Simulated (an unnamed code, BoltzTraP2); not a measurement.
## VOF2: band edges, effective masses and transport: cost of one run

unnamed code; DFT PBEsol+U, scalar-relativistic, plane waves, PAW. The cell holds 4 atoms.

Contents of input.yaml:

```yaml
crystal:
  lattice:
    - [5.057731, -1.865933, 0.0]
    - [5.057731, 1.865933, 0.0]
    - [-0.903721, 0.0, 2.949807]
  atoms:
    - { symbol: V, position: [0.031137, 0.968863, 0.0], spin: 0.88 }
    - { symbol: O, position: [0.481753, 0.518247, 0.0], spin: -0.16 }
    - { symbol: F, position: [0.848281, 0.893739, 0.376185] }
    - { symbol: F, position: [0.106261, 0.151719, 0.623815] }
kpoints:
  mp_grid: { grid: [6, 6, 6] }
hamiltonian:
  xc: pbesol
  hubbard: { sites: [{ species: V, l: d, u_eff: 3.25 }] }
scf:
  occupations: { method: gaussian, width: 0.1 }
output:
  forces: true
  stress: true
  eigenvalues: true
  populations: true
magnetization:
  spin_polarized: true
relax:
  adjacent_minimum: "off"
  f_tol: 0.05
  max_steps: 80
  cell: { stress_tol: 0.5 }
```

Launch:

```
> dft run input.yaml --threads 2 --pin off --max-ram 5120MiB --backend cpu --events-out ev --progress --plain --runs-dir out
```

The cutoff in use is 420 eV. For reference, a run of the same kind (4 atoms, 186 k-points, 21 bands, 1,025 plane waves and two spins; 125 SCF cycles) took 9.5 min and 0.88 GiB on the same hardware.

What time and memory should one allow on 2 threads of Arm Neoverse V1, shared host?

A cutoff of 420 eV is a sphere of radius 10.5 Å⁻¹, so a cell of 56 Å³ holds about V·G³/6π² = 1,088 plane waves. Symmetry cuts the 6×6×6 mesh from 216 to 68 points. The run has 68 k-points, 22 bands, 1,041 plane waves and two spins. Taking the work of a cycle as k-points × spins × bands × plane waves, that is 0.39 times the reference, or 3.7 min at the reference's 125 cycles. The run needed 70 SCF cycles over 6 ionic steps, which makes it about 2.1 min. One copy of the wavefunctions takes 0.046 GiB at 16 bytes a coefficient, against 0.12 GiB in the reference; grids, projectors and work arrays come on top. Measured: about 2.4 min, with a peak of 0.56 GiB. The estimate holds within 25 %.

[Launcher and loader lines and one remark on files are left out of these logs.]

[Logs are printed without paths, hosts, clocks, repeated set-up lines and the standing remarks that a program may print on its own settings, such as how far it seeks lower states.]

[Hosts, paths, dates, database ids (printed as entryN), source tags and the programs' standing remarks are cut or masked in the printed files.]
